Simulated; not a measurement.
In doubt: one-shot GW on d or f shells is unsure, so the values of those runs are not to be relied on.

Planning a GW calculation on FeS2 (Pa-3).

```xyz
12
Lattice="5.4178 0.0000 0.0000 0.0000 5.4178 0.0000 0.0000 0.0000 5.4178" Properties=species:S:1:pos:R:3 pbc="T T T"
Fe    0.0000    0.0000    0.0000
Fe    2.7089    0.0000    2.7089
Fe    2.7089    2.7089    0.0000
Fe    0.0000    2.7089    2.7089
S     2.0849    2.0849    2.0849
S     0.6240    3.3329    4.7938
S     4.7938    0.6240    3.3329
S     3.3329    4.7938    0.6240
S     3.3329    3.3329    3.3329
S     4.7938    2.0849    0.6240
S     0.6240    4.7938    2.0849
S     2.0849    0.6240    4.7938
```

The cell and positions come from the Crystallography Open Database and are kept as given unless a step says otherwise.

Runs so far (start PBE, hard PAW files, 4×4×4 mesh). Times are wall times on 1 × NVIDIA GB200 (shared by 2 runs) with 16 threads of Arm Neoverse V2, shared host, good to a factor of about two.

| bands summed | cutoff (eV) | gap on the mesh (eV) | time |
| --- | --- | --- | --- |
| 591 | 130 | 0.104 | 20 s |
| 1154 | 210 | 0.140 | 58 s |

**Question.** What should the next rung give, with 2220 bands and screening to 330 eV, and where is the limit?

The error falls about as one over the bands when the cutoff rises with them. A line through the two highest rungs given predicts 0.158 eV; the run gave 0.210 eV, a miss of 0.051 eV, so the law fails here: the steps don't follow it yet. The two highest rungs put the limit near 0.285 eV, the pair below near 0.178 eV; neither can be trusted until a further rung is run.

Gaps are over the mesh's points; an edge off the mesh would be missed. Limits: not at the basis limit; no spin polarisation; d states lean on the start; coarse k mesh.

[Paths, hosts, dates, memory and timing lines, banners, echoed tables and standing remarks are left out of the program output.]

[Logs are printed without paths, hosts, clocks, repeated set-up lines and the standing remarks that a program may print on its own settings, such as how far it seeks lower states.]

[Runs of the session that timed out or met a known fault of the program may be left out.]

[Cells called generated may have been cut or substituted from an entry of the Crystallography Open Database or the Materials Project.]

[Hosts, paths, dates, database ids (printed as entryN), source tags and the programs' standing remarks are cut or masked in the printed files.]
